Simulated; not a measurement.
**MgF2 (Sellaite): the PBE gap against the k mesh of the density**

How far can the k mesh of the density be lowered for the gap of MgF2 (Sellaite)?

Calculated with an electronic-structure code; DFT, PBE, plane waves, PAW.

### Step 1. Set-up

It takes space group P4_2/mnm (No. 136, tetragonal). The conventional cell has a = 4.625 Å, b = 4.625 Å, c = 3.052 Å, α = 90.00°, β = 90.00°, γ = 90.00°. Nearest to Mg lie 6 F at 1.98 to 2.00 Å. Nearest to F lie 3 Mg at 1.98 to 2.00 Å. Farther neighbours and most contacts between anions are not listed.

The cell and positions come from the Crystallography Open Database and are kept as given unless a step says otherwise. The default PAW set here is soft_2. Its files were made with PBE.

### Step 2. k mesh of the density: 2×2×2

File input.yaml:

```yaml
crystal:
  lattice:
    - [4.625, 0.0, 0.0]
    - [0.0, 4.625, 0.0]
    - [0.0, 0.0, 3.052]
  atoms:
    - { symbol: Mg, position: [0.0, 0.0, 0.0] }
    - { symbol: Mg, position: [0.5, 0.5, 0.5] }
    - { symbol: F, position: [0.303, 0.303, 0.0] }
    - { symbol: F, position: [0.197, 0.803, 0.5] }
    - { symbol: F, position: [0.697, 0.697, 0.0] }
    - { symbol: F, position: [0.803, 0.197, 0.5] }
kpoints:
  mp_grid: { grid: [2, 2, 2] }
  band_path:
    path:
      - [0.0, 0.0, 0.0]
      - [0.0, 0.5, 0.0]
      - [0.5, 0.5, 0.0]
      - [0.0, 0.0, 0.5]
      - [0.0, 0.5, 0.5]
      - [0.5, 0.5, 0.5]
    npoints: 1
hamiltonian:
  xc: pbe
scf:
  occupations: { method: fixed }
  n_extra_bands: 6
output:
  eigenvalues: true
  forces: true
  stress: true
```

On the command line:

```sh
$ dft run input.yaml --threads 8 --pin off --max-ram 55296MiB --backend cuda --events-out ev --progress --plain --runs-dir out --devices 1 --max-vram 24GiB  # rebuilt from the run's record
```

Numbers of over 12 decimals in the logs are rounded to 6 here.

Output:

```text
scf.n_extra_bands = 6 over 24 filled bands (N_el = 48.0): the run solves 30 bands
GPUs: using 1 of 1 available (devices: 1).
Engine: dft, x86_64-unknown-linux-gnu
Pseudopotentials: kind: paw
Pseudopotential: Mg, paw, valence charge 10, recommended cutoff 420 eV (normal), Mg.paw
Pseudopotential: F, paw, valence charge 7, recommended cutoff 420 eV (normal), F.paw
Functional definition: PBE
  parameter kappa = 0.804
  parameter beta = 0.066725
  exchange = pbe_x(kappa = kappa, mu = beta*pi^2/3)
  correlation = pbe_c(beta = beta)
device memory: the entry about to start is reckoned to put 3.2 GiB on a device that reports 78.6 GiB free (of which the cap on the GPU budget leaves the run 24.0 GiB)
GPU FFT provider: cuFFT
GPU libraries: cuBLAS 13.8.2, cuFFT 12.4.0, cuSOLVER 12.3.4
Crystal: 6 atoms, lattice volume = 65.284 Å³
Basis set: ecut = 420 eV, 1259 PW (Γ), exchange–correlation on 64×64×48 points (8 copies of the dense FFT grid, shifted against one another)
Bands: 30, of which v1, the nominal top of the filled ones, is band 24 counted from 1 (23 counted from 0)
Symmetry: 16 space group operations
Space group: P42/mnm (ITA 136), of the structure as read, at distance tolerance 4.0e-5 Å
k-points: 6 of 8
Non-local potential: Mg, projectors of the file, l = 0: 3, l = 1: 2, l = 2: 1
Non-local potential: F, projectors of the file, l = 0: 2, l = 1: 2, l = 2: 1
PAW form: soft (Blöchl's): semilocal exchange-correlation on the pseudo side does not see the compensation charge
PAW one-centre angular grid: Mg, 110 points (default); XC on 64 Gauss nodes
PAW one-centre angular grid: F, 110 points (default); XC on 64 Gauss nodes
Initial density: superposition of atomic densities (neutral atoms: chi_scale 0, normalization atom), corrected by the library's trained network
Initial wavefunctions: pseudopotential atomic-orbital guess
GPU buffer pool allocated for 24576 grid points (all kernels)
GPU transforms: local potential and band sums: pruned to the plane-wave sphere, on 32×32×24
Functional: x = pbe(κ = 0.804, μ = 0.219515), c = pbe(β = 0.066725)
SCF iter   1: F=—  HF=-7090.956301 eV  |F-HF|=—  |Δ(HF+E_count)|=         —  Δρ=2.29e-3  dr2=1.76e-3  ethr=1.77e-3  ⟨swp⟩=4.7  Hψ=697  notcnv=0  defer=19
preconditioner: auto → Resta (q_TF=auto, 2.592 Å⁻¹)  ε∞=2.7  [insulator: Δε(μ)=7.128 eV  Ē_g=19.736 eV  n_scr=18 (ndim 8)  ℏωp=26.0 eV  f_vac=0.092  ε∞_Penn≈2.7]
SCF iter   2: F=—  HF=-7090.955900 eV  |F-HF|=—  |Δ(HF+E_count)|=   4.01e-4  Δρ=1.06e-3  dr2=2.72e-4  ethr=3.68e-6  ⟨swp⟩=2.0  Hψ=333  notcnv=0  defer=23
SCF iter   3: F=—  HF=-7090.956138 eV  |F-HF|=—  |Δ(HF+E_count)|=   2.38e-4  Δρ=4.55e-4  dr2=8.29e-5  ethr=5.67e-7  ⟨swp⟩=2.3  Hψ=210  notcnv=0  defer=23
SCF iter   4: F=—  HF=-7090.956441 eV  |F-HF|=—  |Δ(HF+E_count)|=   3.03e-4  Δρ=6.14e-5  dr2=1.86e-6  ethr=1.73e-7  ⟨swp⟩=2.0  Hψ=252  notcnv=0  defer=23
iter 5 did not close the SCF: its close was put off for the readings that it lacked (scf_convergence_deferred on its scf_iter line)
SCF iter   5: F=-7090.956443 eV  HF=-7090.956443 eV  |F-HF|=1.34e-8  |Δ(HF+E_count)|=   2.21e-6  Δρ=1.08e-5  dr2=3.77e-8  ethr=3.87e-9  ⟨swp⟩=2.0  Hψ=293  notcnv=0  defer=23
SCF iter   6: F=-7090.956443 eV  HF=-7090.956443 eV  |F-HF|=5.69e-9  |Δ(HF+E_count)|=   3.61e-9  Δρ=3.60e-6  dr2=7.68e-9  ethr=7.86e-11  ⟨swp⟩=7.2  Hψ=851  notcnv=0
SCF 1 converged in 6 iterations: F = -7090.956443 eV  dr2 = 7.68e-9
[...]
device memory: the entry about to start is reckoned to put 2.0 GiB on a device that reports 78.6 GiB free (of which the cap on the GPU budget leaves the run 24.0 GiB)
NSCF: frozen V_eff on 6 k-points
SCF converged after 6 iterations
Free energy (F): -7090.956443 eV
Harris-Foulkes:  -7090.956443 eV  (|F-HF|=5.69e-9)
Internal energy: -7090.956443 eV  (E = F + TS)
E sigma→0 (E₀):  -7090.956443 eV
Fermi energy:    2.465759 eV
--- Per-component energies (eV) ---
  E_band       = -817.318000
  E_kinetic    = 988.044781
  E_local      = -5309.329480  (includes V_loc(G=0)·N_el)
  E_nonlocal   = 484.065804
  E_hartree    = 1914.823116
  E_xc         = -380.966841
  E_vxc        = -488.839928  (∫ρ·V_xc dr)
  E_paw        = -1388.037354  (= ΣΔE_a)
  E_vpaw       = -320.914272  (= ΣTr[D̂ρ^β])
  E_aug_tail   = 0.008355  (compensation charges beyond the density's cutoff)
  E_ewald      = -3399.564823
  E_smearing   = -0.000000  (= −TS)
  E_closure    = -0.000000  (closes the sum)
  Σ components = -7090.956443   (vs F -7090.956443, Δ=0.00e0)
--- Forces (eV/Å), atoms counted from 1 ---
  atom   1  Mg     0.00000000    -0.00000000     0.00000000
  atom   2  Mg    -0.00000000     0.00000000     0.00000000
  atom   3  F     -0.00576434    -0.00576434     0.00000000
  atom   4  F      0.00576434    -0.00576434     0.00000000
  atom   5  F      0.00576434     0.00576434     0.00000000
  atom   6  F     -0.00576434     0.00576434     0.00000000
  max |Σ_I F_I| component: 1.73e-18 eV/Å
--- Stress (GPa, compression-positive) ---
        3.999339       0.000000       0.000000
        0.000000       3.999339       0.000000
        0.000000       0.000000       6.735386
  P = ⅓ Tr σ = 4.9114 GPa (49.114 kbar)
--- Band table (eV; the first three rows and the last of 6) ---
  k-point 0: bands = [... 20 lower, 1.7489, 2.1465, 2.1465, 2.4658, 9.5876, 14.7483, 14.7483, 16.2310, ... 2 higher]
  k-point 1: bands = [... 20 lower, 1.3152, 1.3152, 1.6140, 1.6140, 14.3282, 14.3282, 17.4519, 17.4519, ... 2 higher]
  k-point 2: bands = [... 20 lower, 1.4982, 1.4982, 2.0880, 2.0880, 11.9946, 11.9946, 15.9997, 15.9997, ... 2 higher]
  k-point 5: bands = [... 20 lower, 1.8571, 1.8571, 1.9895, 1.9895, 15.7914, 15.7914, 15.7992, 15.7992, ... 2 higher]
```

Run time: 1.4 s. Hardware: 1 × NVIDIA H100 80GB HBM3 with 8 threads of AMD EPYC 7R13 (Zen 3), shared host; peak memory 0.96 GiB; 2.2 s of CPU time.

In the SCF lines HF is the Harris–Foulkes energy and dr2 the Hartree energy of the density residual, in eV; the loop may stop once dr2 is under the threshold and the program's other checks hold. Hψ counts applications of the Hamiltonian.

This step gave:

```yaml
pressure: 4.911 GPa
gap: 7.122 eV
valence_top_at: Γ
conduction_bottom_at: Γ
least_direct_gap: 7.122 eV
```

The gap is direct, at Γ.

### Step 3. k mesh of the density: 4×4×4

input.yaml: that of step 2 with these lines changed.

```diff
@@ -13,3 +13,3 @@
 kpoints:
-  mp_grid: { grid: [2, 2, 2] }
+  mp_grid: { grid: [4, 4, 4] }
   band_path:
```

Output:

```text
[...]
GPUs: using 1 of 1 available (devices: 1).
[...]
GPU FFT provider: cuFFT
GPU libraries: cuBLAS 13.8.2, cuFFT 12.4.0, cuSOLVER 12.3.4
Crystal: 6 atoms, lattice volume = 65.284 Å³
Basis set: ecut = 420 eV, 1259 PW (Γ), exchange–correlation on 64×64×48 points (8 copies of the dense FFT grid, shifted against one another)
[...]
k-point 0: bands = [... 20 lower, 1.7171, 2.1204, 2.1204, 2.4397, 9.5741, 14.7307, 14.7307, 16.2108, ... 2 higher]
  k-point 1: bands = [... 20 lower, 0.8414, 1.9215, 1.9215, 2.1366, 11.2087, 15.9632, 15.9632, 16.5134, ... 2 higher]
  k-point 2: bands = [... 20 lower, 1.2923, 1.2923, 1.5896, 1.5896, 14.3103, 14.3103, 17.4309, 17.4309, ... 2 higher]
  k-point 17: bands = [... 20 lower, 1.8324, 1.8324, 1.9619, 1.9619, 15.7852, 15.7852, 15.7921, 15.7921, ... 2 higher]
[key lines of the parts left out:]
SCF converged after 6 iterations
Free energy (F): -7091.069345 eV
Fermi energy:    2.439705 eV
P = ⅓ Tr σ = 4.5501 GPa (45.501 kbar)
```

Run time: 1.5 s. Hardware: 1 × NVIDIA H100 80GB HBM3 with 8 threads; peak memory 0.97 GiB; 2.1 s of CPU time.

This step gave:

| Item | Value |
| --- | --- |
| pressure | 4.550 GPa |
| gap | 7.134 eV |
| valence top at | Γ |
| conduction bottom at | Γ |
| least direct gap | 7.134 eV |

The gap is 7.134 eV, +0.013 eV from the run before at this level.

### Step 4. k mesh of the density: 6×6×8 (the default)

input.yaml, the sections that differ from step 3:

```yaml
kpoints:
  mp_grid: { grid: [6, 6, 8] }
  band_path:
    path:
      - [[0.0, 0.0, 0.0], [0.0, 0.5, 0.0], [0.5, 0.5, 0.0], [0.0, 0.0, 0.0], [0.0, 0.0, 0.5], [0.0, 0.5, 0.5], [0.5, 0.5, 0.5], [0.0, 0.0, 0.5]]
      - [[0.0, 0.5, 0.0], [0.0, 0.5, 0.5]]
      - [[0.5, 0.5, 0.0], [0.5, 0.5, 0.5]]
    npoints: 10
scf:
  occupations: { method: fermi_dirac, width: 0.02 }
  n_extra_bands: 6
output:
  eigenvalues: true
  forces: true
  stress: true
  write_density: true
  write_potential: true
  elf: true
  volumetric_format: npy
# crystal, hamiltonian: as in step 3
```

Output:

```text
[...]
GPUs: using 1 of 1 available (devices: 1).
[...]
GPU FFT provider: cuFFT
GPU libraries: cuBLAS 13.8.2, cuFFT 12.4.0, cuSOLVER 12.3.4
Crystal: 6 atoms, lattice volume = 65.284 Å³
Basis set: ecut = 420 eV, 1259 PW (Γ), exchange–correlation on 64×64×48 points (8 copies of the dense FFT grid, shifted against one another)
[...]
k-point 0: bands = [... 20 lower, 1.7170, 2.1202, 2.1202, 2.4395, 9.5740, 14.7306, 14.7306, 16.2106, ... 2 higher]
  k-point 1: bands = [... 20 lower, 1.4261, 2.0684, 2.0684, 2.3640, 10.0388, 15.0815, 15.0815, 16.4122, ... 2 higher]
  k-point 2: bands = [... 20 lower, 0.8413, 1.9213, 1.9213, 2.1364, 11.2086, 15.9630, 15.9630, 16.5133, ... 2 higher]
  k-point 49: bands = [... 20 lower, 1.8322, 1.8322, 1.9617, 1.9617, 15.7851, 15.7851, 15.7921, 15.7921, ... 2 higher]
[key lines of the parts left out:]
SCF converged after 6 iterations
Free energy (F): -7091.070006 eV
Fermi energy:    6.008592 eV
P = ⅓ Tr σ = 4.5498 GPa (45.498 kbar)
```

Elapsed: 1.8 s, on 1 × NVIDIA H100 80GB HBM3 with 8 threads; peak memory 0.99 GiB; 2.9 s of CPU time.

Numbers from this step:

```
pressure             : 4.550 GPa
gap                  : 7.134 eV
valence top at       : Γ
conduction bottom at : Γ
least direct gap     : 7.134 eV
```

The gap is 7.134 eV, as in the run before at this level.

### Step 5. k mesh of the density: 8×8×12

input.yaml, the sections that differ from step 4:

```yaml
kpoints:
  mp_grid: { grid: [8, 8, 12] }
  band_path:
    path:
      - [0.0, 0.0, 0.0]
      - [0.0, 0.5, 0.0]
      - [0.5, 0.5, 0.0]
      - [0.0, 0.0, 0.5]
      - [0.0, 0.5, 0.5]
      - [0.5, 0.5, 0.5]
    npoints: 1
scf:
  occupations: { method: fixed }
  n_extra_bands: 6
output:
  eigenvalues: true
  forces: true
  stress: true
# crystal, hamiltonian: as in step 4
```

Output:

```text
[...]
GPUs: using 1 of 1 available (devices: 1).
[...]
GPU FFT provider: cuFFT
GPU libraries: cuBLAS 13.8.2, cuFFT 12.4.0, cuSOLVER 12.3.4
Crystal: 6 atoms, lattice volume = 65.284 Å³
Basis set: ecut = 420 eV, 1259 PW (Γ), exchange–correlation on 64×64×48 points (8 copies of the dense FFT grid, shifted against one another)
[...]
k-point 0: bands = [... 20 lower, 1.7170, 2.1202, 2.1202, 2.4395, 9.5740, 14.7306, 14.7306, 16.2106, ... 2 higher]
  k-point 1: bands = [... 20 lower, 1.5813, 2.0972, 2.0972, 2.4061, 9.7867, 14.8905, 14.8905, 16.3113, ... 2 higher]
  k-point 2: bands = [... 20 lower, 1.2334, 2.0289, 2.0289, 2.3048, 10.3700, 15.3337, 15.3337, 16.5080, ... 2 higher]
  k-point 104: bands = [... 20 lower, 1.8323, 1.8323, 1.9617, 1.9617, 15.7851, 15.7851, 15.7920, 15.7920, ... 2 higher]
[key lines of the parts left out:]
SCF converged after 6 iterations
Free energy (F): -7091.069936 eV
Fermi energy:    2.439533 eV
P = ⅓ Tr σ = 4.5496 GPa (45.496 kbar)
```

Run time: 1.9 s. Hardware: 1 × NVIDIA H100 80GB HBM3 with 8 threads; peak memory 0.97 GiB.

Numbers from this step:

* pressure: 4.550 GPa
* gap: 7.134 eV
* valence top at: Γ
* conduction bottom at: Γ
* least direct gap: 7.134 eV

The gap is 7.134 eV, as in the run before at this level.

### Step 6. The series

Differences are against the last row; a negative gap means that bands overlap, and a run with a band path holds that path's time. Times are wall times on 1 × NVIDIA H100 80GB HBM3 with 8 threads of AMD EPYC 7R13 (Zen 3), shared host, good to a factor of about two.

| k mesh of the density | gap (eV) | direct gap (eV) | gap error (eV) | energy error (meV/atom) | irreducible k | time |
| --- | --- | --- | --- | --- | --- | --- |
| 2×2×2 | 7.122 | 7.122 | −0.013 | +18.9 | 6 | 1.4 s |
| 4×4×4 | 7.134 | 7.134 | −0.0001 | +0.1 | 18 | 1.5 s |
| 6×6×8 | 7.134 | 7.134 | +0.000 | +0.0 | 50 | 1.8 s |
| 8×8×12 | 7.134 | 7.134 | +0.000 | +0.0 | 105 | 1.9 s |

### Step 7. Results

| Item | Value |
| --- | --- |
| 2×2×2 | 7.122 eV |
| 4×4×4 | 7.134 eV |
| 6×6×8 | 7.134 eV |
| 8×8×12 | 7.134 eV |

In words: The gap holds to 0.02 eV from 2×2×2 on, the cheapest setting tried. At 2×2×2 the gap is off by −0.013 eV and the energy by +19 meV/atom. The gap is read over the mesh and added points near the edges, so meshes differ mainly through the density and, for a hybrid, the exchange operator.

[Paths, hosts, dates, memory and timing lines, banners, echoed tables and standing remarks are left out of the program output.]

[Logs are printed without paths, hosts, clocks, repeated set-up lines and the standing remarks that a program may print on its own settings, such as how far it seeks lower states.]

[Runs of the session that timed out or met a known fault of the program may be left out.]

[Cells called generated may have been cut or substituted from an entry of the Crystallography Open Database or the Materials Project.]

[Hosts, paths, dates, database ids (printed as entryN), source tags and the programs' standing remarks are cut or masked in the printed files.]
